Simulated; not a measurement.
# Decaying states in the gap of LiHF2, part 2 of 3

Aim: the decay constants that govern tunnelling through LiHF2.

PBE DFT, plane waves, PAW files (the session's first sound run).

So far, gap on the k-mesh (eV): step 2 (the bulk crystal and its band edges) 8.53; step 3 (complex bands, plane (010), k-mesh 14×14×14) 8.53.

### Step 4. Decay over the two-dimensional zone

Level of this step: PBE DFT, plane waves, PAW files; complex bands by layer matching along the plane's normal.

The listed points could miss the slowest state, so one energy near mid-gap is solved on a mesh of 20×20.

The input, input.yaml:

```yaml
crystal:
  lattice:
    - [4.9028783678, 0.0, 0.0]
    - [2.2769189826, 4.3661517137, 0.0]
    - [-1.3129796926, 2.1830758569, 1.534899]
  atoms:
    - { symbol: Li, position: [0.0, 0.0, 0.0] }
    - { symbol: H, position: [0.5, 0.0, 0.0] }
    - { symbol: F, position: [0.459101, 0.790197, 0.0] }
    - { symbol: F, position: [0.540899, 0.209803, 0.0] }
kpoints:
  mp_grid: { grid: [14, 14, 14] }
scf:
  occupations: { method: fixed }
hamiltonian:
  xc: pbe
output:
  eigenvalues: true
  transmission: { leads: [[0, 0]], kmesh: [20, 20], e_range: [4.27, 4.28], de: 0.05 }
```

Launch:

```console
$ dft run input.yaml --threads 2 --pin off --max-ram 4096MiB --backend cpu --events-out ev --progress --plain --runs-dir out
```

Numbers of over 12 decimals in the logs are rounded to 6 here.

The log of the run:

```text
[...]
Crystal: 4 atoms, lattice volume = 32.857 Å³
Basis set: ecut = 420 eV, 637 PW (Γ)
Bands: 13, of which v1, the nominal top of the filled ones, is band 9 counted from 1 (8 counted from 0)
Symmetry: 4 space group operations
[...]
k-points: 744 of 2744
[...]
SCF iter   1: F=—  HF=-1840.937175 eV  |F-HF|=—  |Δ(HF+E_count)|=         —  Δρ=1.16e-3  dr2=1.32e-4  ethr=1.77e-3  ⟨swp⟩=4.0  Hψ=47522  notcnv=0  defer=957
[...]
SCF iter   6: F=-1840.938412 eV  HF=-1840.938412 eV  |F-HF|=4.62e-10  |Δ(HF+E_count)|=   5.19e-9  Δρ=9.80e-7  dr2=1.08e-10  ethr=2.71e-11  ⟨swp⟩=3.7  Hψ=40548  notcnv=0
SCF 1 converged in 6 iterations: F = -1840.938412 eV  dr2 = 1.08e-10
[...]
transmission: 48 of 404 steps passed
transmission: 88 of 404 steps passed
[...]
transmission: 404 of 404 steps passed
SCF converged after 6 iterations
Free energy (F): -1840.938412 eV
[...]
Internal energy: -1840.938412 eV  (E = F + TS)
E sigma→0 (E₀):  -1840.938412 eV
Fermi energy:    -0.919398 eV
[...]
--- Band table (eV; the first three rows and the last of 744) ---
  k-point 0: bands = [... 5 lower, -1.2467, -1.1609, -1.1383, -1.0083, 7.6128, 11.9686, 16.8526, 18.1044]
  k-point 1: bands = [... 5 lower, -1.3723, -1.2984, -1.2147, -1.0140, 8.0308, 12.4050, 16.6901, 17.6154]
  k-point 2: bands = [... 5 lower, -1.8069, -1.4558, -1.3502, -1.0510, 9.0761, 13.4889, 16.0465, 17.3181]
  k-point 743: bands = [... 5 lower, -2.4534, -1.6310, -1.5996, -1.5812, 11.3551, 13.9399, 15.4762, 16.6072]
--- Transmission ---
  basis      : 193 plane waves across, 2 finite elements along
  points     : 202, standing for a mesh of 20 x 20
  energies   : 1 from 4.270000 to 4.270000 eV about the Fermi level; the leads are filled to 4.266122 eV, and channels, transmission and decay are at 4.270000 eV
  crystal 0  : Li1H1F2, at the sites [0, 0], period 1.5349 Å: whole cells are its period
[...]
channels       : 0.000000e0 a spin
    conductance    : none, crystal 0 has no channel at the energies, or these end too early or step too widely for 300 K: set another output.transmission.e_range or a lower de, or, where they end at an eighth of basis.ecutwfc, a higher one
    slowest decay  : 0.6582 /Å at (0.0000, 0.0000)
```

The job ended after 2.8 min (2 threads of Arm Neoverse N1, shared host; peak memory 0.51 GiB; 4.8 min of CPU time).

Numbers from this step:

- least decay constant on the mesh: 0.6582 Å⁻¹

Slowest decay constant (1/Å; 0 where a channel is open) over k1 and k2. At 4.2700 eV from the Fermi level.

Ten even steps from '_' (0.658) to '@' (0.823):
```
----------------==----::::::::::::::::--
----============----::::........::::::--
====++++++++====--::::..........::::----
++++****++++==--::::....____....::--====
****##****++==--::....______..::--==++++
######****++==--::..________..::==++**##
%%%%####**++==--::..______..::--++**##%%
@@%%%%##**++==--..________..::==**%%@@@@
@@@@%%%%##++==::..________..--++##@@@@@@
@@@@@@%%##++==::..______..::==++##%%@@@@
@@@@@@@@##++--..________..::==++##%%%%@@
@@@@@@%%**==::..________..--==++**##%%%%
%%%%##**++--::..______..::--==++**####%%
####**++==::..________..::--==++****####
**++++==--::..______....::--==++****##**
++====--::....____....::::--==++++****++
==----::::..........::::--====++++++++==
----::::::........::::----============--
----::::::::::::::::----==--------------
------::::----------------------::::----
```
Columns: k1 (b1) from -0.5 to 0.45; rows upwards: k2 (b2) from -0.5 to 0.45.

The least value on the mesh is 0.658 Å⁻¹ at +4.27 eV. At that energy the listed points give about 0.658 Å⁻¹ by interpolation, so the mesh holds no clearly slower state.

### Step 5. Decaying states in the gap, plane (100), k-mesh 5×10×10

The same for the (100) plane, at (0, 0), (-0.3906, 0) and (0.5, 0), to see how the decay depends on direction.

The input, input.yaml:

```yaml
crystal:
  lattice:
    - [4.9028783678, 0.0, 0.0]
    - [0.0, 3.069798, 0.0]
    - [1.3129796926, 1.534899, 2.1830758569]
  atoms:
    - { symbol: Li, position: [0.0, 0.0, 0.0] }
    - { symbol: H, position: [0.5, 0.0, 0.0] }
    - { symbol: F, position: [0.249298, 0.790197, 0.419606] }
    - { symbol: F, position: [0.750702, 0.209803, 0.580394] }
kpoints:
  mp_grid: { grid: [5, 10, 10] }
scf:
  occupations: { method: fixed }
hamiltonian:
  xc: pbe
output:
  eigenvalues: true
  transmission:
    leads: [[0, 0]]
    kpoints: [[0.0, 0.0], [-0.3906, 0.0], [0.5, 0.0]]
    e_range: [-1.0, 9.53]
    de: 0.26
```

The log of the run:

```text
[...]
Crystal: 4 atoms, lattice volume = 32.857 Å³
Basis set: ecut = 420 eV, 637 PW (Γ)
Bands: 13, of which v1, the nominal top of the filled ones, is band 9 counted from 1 (8 counted from 0)
Symmetry: 4 space group operations
[...]
k-points: 141 of 500
[...]
SCF iter   1: F=—  HF=-1840.937037 eV  |F-HF|=—  |Δ(HF+E_count)|=         —  Δρ=1.16e-3  dr2=1.32e-4  ethr=1.77e-3  ⟨swp⟩=4.0  Hψ=9006  notcnv=0  defer=185
[...]
SCF iter   6: F=-1840.938275 eV  HF=-1840.938275 eV  |F-HF|=4.62e-10  |Δ(HF+E_count)|=   5.05e-9  Δρ=1.01e-6  dr2=1.17e-10  ethr=2.80e-11  ⟨swp⟩=3.6  Hψ=7677  notcnv=0
SCF 1 converged in 6 iterations: F = -1840.938275 eV  dr2 = 1.17e-10
[...]
transmission: 3 of 9 steps passed
transmission: 6 of 9 steps passed
transmission: 9 of 9 steps passed
SCF converged after 6 iterations
Free energy (F): -1840.938275 eV
[...]
Internal energy: -1840.938275 eV  (E = F + TS)
E sigma→0 (E₀):  -1840.938275 eV
Fermi energy:    -0.922921 eV
[...]
--- Band table (eV; the first three rows and the last of 141) ---
  k-point 0: bands = [... 5 lower, -1.2468, -1.1609, -1.1383, -1.0083, 7.6128, 11.9686, 16.8525, 18.1045]
  k-point 1: bands = [... 5 lower, -1.4157, -1.3069, -1.1621, -1.0315, 8.0295, 12.2150, 16.7168, 18.2414]
  k-point 2: bands = [... 5 lower, -2.1358, -1.5448, -1.1325, -1.0659, 9.0129, 12.8663, 16.2852, 17.4109]
  k-point 140: bands = [... 5 lower, -1.9525, -1.5539, -1.4316, -1.2440, 10.9377, 13.5880, 15.0805, 16.6534]
--- Transmission ---
  basis      : 135 plane waves across, 3 finite elements along
  points     : 3, as listed
[...]
crystal 0  : Li1H1F2, at the sites [0, 0], period 2.1831 Å: whole cells are its period
[...]
channels       : 0.000000e0 a spin
[...]
slowest decay  : 0.6056 /Å at (0.0000, 0.0000)
```

Run time: 21 s. Hardware: 2 threads; peak memory 0.35 GiB.

Numbers from this step:

- free energy: -1840.9383 eV
- Fermi energy: -0.9229 eV
- gap on the k-mesh: 8.536 eV
- level to which the leads are filled: 4.268 eV from the Fermi level
- decay constant at the filling level, zone centre: 0.6056 Å⁻¹
- decay constant at the filling level, slowest listed point: 0.6056 Å⁻¹

K parallel (0, 0); values up to 1.5 1/Å, a degenerate pair printed once or twice; energies at which all values exceed this have no row. Im kz of the slowest decaying states against energy, zero at the highest filled level on the SCF mesh:

```
energy (eV)  decay 1 (Å⁻¹)  decay 2 (Å⁻¹)  decay 3 (Å⁻¹)  decay 4 (Å⁻¹)
      -1.00           1.30           1.49              -              -
      -0.48          0.926           1.11              -              -
       0.04          0.181          0.425          0.456          0.596
       0.56          0.355          0.636          0.648          0.704
       1.08          0.445          0.671          0.680          0.844
       1.60          0.504          0.705          0.735          0.941
       2.12          0.546          0.735          0.781           1.01
       2.64          0.575          0.760          0.820           1.07
       3.16          0.593          0.781          0.853           1.11
       3.68          0.603          0.798          0.880           1.15
       4.20          0.606          0.811          0.904           1.18
       4.72          0.600          0.821          0.925           1.18
       5.24          0.587          0.828          0.944           1.16
       5.76          0.565          0.833          0.963           1.13
       6.28          0.533          0.835          0.990           1.08
       6.80          0.489          0.834           1.02           1.25
       7.32          0.428          0.831           1.00           1.26
       7.84          0.338          0.826          0.983           1.27
       8.36          0.177          0.818          0.959           1.26
       8.88          0.807          0.932           1.23           1.27
       9.40          0.794          0.901           1.19           1.27
```

K parallel (-0.3906, 0); values up to 1.5 1/Å, a degenerate pair printed once or twice; energies at which all values exceed this have no row. The Im kz of the slowest decaying states by energy, zero at the highest filled level on the SCF mesh:

```
energy (eV)  decay 1 (Å⁻¹)  decay 2 (Å⁻¹)  decay 3 (Å⁻¹)  decay 4 (Å⁻¹)
      -1.00         0.0623          0.208          0.386          0.618
      -0.48         0.0200          0.182          0.203              -
       0.04          0.261          0.281          0.311          0.348
       0.56          0.445          0.500          0.594          0.617
       1.08          0.536          0.583          0.697          0.774
       1.60          0.599          0.641          0.773          0.882
       2.12          0.647          0.685          0.831          0.963
       2.64          0.683          0.719          0.875           1.03
       3.16          0.711          0.746          0.902           1.08
       3.68          0.732          0.767          0.908           1.14
       4.20          0.748          0.784          0.901           1.18
       4.72          0.758          0.797          0.888           1.21
       5.24          0.763          0.806          0.870           1.23
       5.76          0.764          0.811          0.847           1.23
       6.28          0.758          0.814          0.818           1.23
       6.80          0.746          0.783          0.814           1.23
       7.32          0.725          0.740          0.810           1.22
       7.84          0.688          0.694          0.804           1.21
       8.36          0.621          0.651          0.795           1.19
       8.88          0.519          0.600          0.782           1.14
       9.40          0.234          0.622          0.765           1.09
```

K parallel (0.5, 0); values up to 1.5 1/Å, a degenerate pair printed once or twice; energies at which all values exceed this have no row. The Im kz of the slowest decaying states by energy, zero at the highest filled level on the SCF mesh:

```
energy (eV)  decay 1 (Å⁻¹)  decay 2 (Å⁻¹)  decay 3 (Å⁻¹)  decay 4 (Å⁻¹)
      -1.00          0.181          0.319          0.409              -
      -0.48         0.0728          0.207              -              -
       0.04          0.289          0.318          0.375              -
       0.56          0.471          0.597          0.745              -
       1.08          0.559          0.725          0.930              -
       1.60          0.621          0.815           1.05              -
       2.12          0.667          0.885           1.14              -
       2.64          0.703          0.941           1.21              -
       3.16          0.731          0.947           1.03           1.26
       3.68          0.753          0.917           1.15           1.31
       4.20          0.770          0.901           1.26           1.35
       4.72          0.783          0.884           1.38           1.45
       5.24          0.792          0.863           1.40           1.44
       5.76          0.797          0.838           1.40           1.42
       6.28          0.798          0.807           1.36           1.44
       6.80          0.770          0.796           1.32           1.44
       7.32          0.725          0.789           1.28           1.44
       7.84          0.669          0.779           1.23           1.43
       8.36          0.598          0.763           1.19           1.37
       8.88          0.500          0.741           1.14           1.32
       9.40          0.337          0.712           1.09           1.28
```

At the listed wavevectors the last open channel is at -0.22 eV and the next at +8.62 eV on the grid. At +4.20 eV, the grid energy nearest the filling level (the middle of the gap on the SCF mesh), the slowest state at the listed wavevectors decays with κ = 0.606 Å⁻¹, its amplitude falling by e over 1.7 Å; the first such run, plane (010), gave 0.659 Å⁻¹.

### Step 6. Band edges at another level, cutoff 500 eV

This step: r2SCAN DFT, plane waves, PAW files.

The edges again with r2SCAN, at the same atoms. Against that run the cutoff is 500 eV against 420.

The input, input.yaml:

```yaml
crystal:
  lattice:
    - [2.547496, -1.534899, 0.0]
    - [2.547496, 1.534899, 0.0]
    - [-2.526944, 0.0, 4.20152]
  atoms:
    - { symbol: Li, position: [0.0, 0.0, 0.0] }
    - { symbol: H, position: [0.0, 0.0, 0.5] }
    - { symbol: F, position: [0.209803, 0.209803, 0.750702] }
    - { symbol: F, position: [0.790197, 0.790197, 0.249298] }
kpoints:
  mp_grid: { grid: [9, 9, 5] }
  band_path: { path: [VBM, CBM], npoints: 30 }
scf:
  occupations: { method: fixed }
hamiltonian:
  xc: r2scan
output:
  eigenvalues: true
```

The log of the run:

```text
[...]
Crystal: 4 atoms, lattice volume = 32.857 Å³
Basis set: ecut = 500 eV, 835 PW (Γ), exchange–correlation on 96×96×144 points (64 copies of the dense FFT grid, shifted against one another)
Bands: 13, of which v1, the nominal top of the filled ones, is band 9 counted from 1 (8 counted from 0)
Symmetry: 4 space group operations
[...]
k-points: 115 of 405
[...]
SCF iter   1: F=—  HF=-1844.523533 eV  |F-HF|=—  |Δ(HF+E_count)|=         —  Δρ=7.63e-3  dr2=1.46e-2  dr2_τ=8.46e-2  ethr=1.77e-3  ⟨swp⟩=4.3  Hψ=7599  notcnv=0  defer=155
[...]
SCF iter   6: F=-1844.575848 eV  HF=-1844.575848 eV  |F-HF|=1.94e-8  |Δ(HF+E_count)|=   6.01e-7  Δρ=1.94e-5  dr2=5.05e-8  dr2_τ=5.52e-9  ethr=5.56e-10  ⟨swp⟩=3.5  Hψ=6678  notcnv=0
SCF 1 converged in 6 iterations: F = -1844.575848 eV  dr2 = 5.05e-8
[...]
NSCF: frozen V_eff on 68 k-points
[...]
SCF converged after 6 iterations
Free energy (F): -1844.575848 eV
[...]
Internal energy: -1844.575848 eV  (E = F + TS)
E sigma→0 (E₀):  -1844.575848 eV
Fermi energy:    -1.590854 eV
[...]
--- Band table (eV; the first three rows and the last of 115) ---
  k-point 0: bands = [... 5 lower, -1.9234, -1.8287, -1.8155, -1.6012, 7.7769, 12.3496, 17.4246, 18.6268]
  k-point 1: bands = [... 5 lower, -2.0341, -1.9129, -1.7570, -1.7053, 8.1886, 12.1396, 17.3569, 18.9676]
  k-point 2: bands = [... 5 lower, -2.1270, -2.0064, -1.7151, -1.6133, 8.8689, 11.8879, 16.8366, 19.0807]
  k-point 114: bands = [... 5 lower, -3.1776, -2.5682, -2.2829, -1.9960, 11.9646, 14.2560, 15.9203, 16.8880]
```

Wall time 17 s (2 threads); peak memory 0.38 GiB.

This step gave:

```yaml
free_energy: -1844.5758 eV
fermi_energy: -1.591 eV
gap_on_the_k_mesh: 9.368 eV
gap_on_path: 9.366 eV, by band count; negative where bands overlap
direct_gap_on_path: 9.378 eV
edge_places_on_path: 0, 0.8725 1/A along the path
```

Electronic bands along the path, in eV, zero at the Fermi level (highest filled level under fixed occupations); # counts the bands kept:

```
  point     #3     #4     #5     #6
    VBM  -0.71  -0.66  -0.22   0.00
halfway  -0.59  -0.50  -0.10  -0.07
    CBM  -0.33  -0.24  -0.22  -0.01
```

The electronic bands as a text plot (rows in eV; labels by their first letter):

```
   -0.1 |********************************************************
   -0.3 |                                   *********************
   -0.6 |***  *****************************************
   -0.8 |****************               ****
   -1.0 |                         ******
   -1.2 |                    *****
   -1.5 |********************
   -1.7 |
   -1.9 |
   -2.2 |
   -2.4 |
   -2.6 |
   -2.8 |
   -3.1 |
   -3.3 |
   -3.5 |
   -3.8 |
   -4.0 |
   -4.2 |
   -4.4 |   ***************
   -4.7 |***               *******
   -4.9 |                         ********
   -5.1 |                                 *******
   -5.3 |                                        ****************
         V                                                      C
```

The searched edges give 9.37 eV, against 9.37 eV on the mesh.

[end of part 2 of 3]

[Logs are printed without paths, hosts, clocks, repeated set-up lines and the standing remarks that a program may print on its own settings, such as how far it seeks lower states.]

[Hosts, paths, dates, database ids (printed as entryN), source tags and the programs' standing remarks are cut or masked in the printed files.]
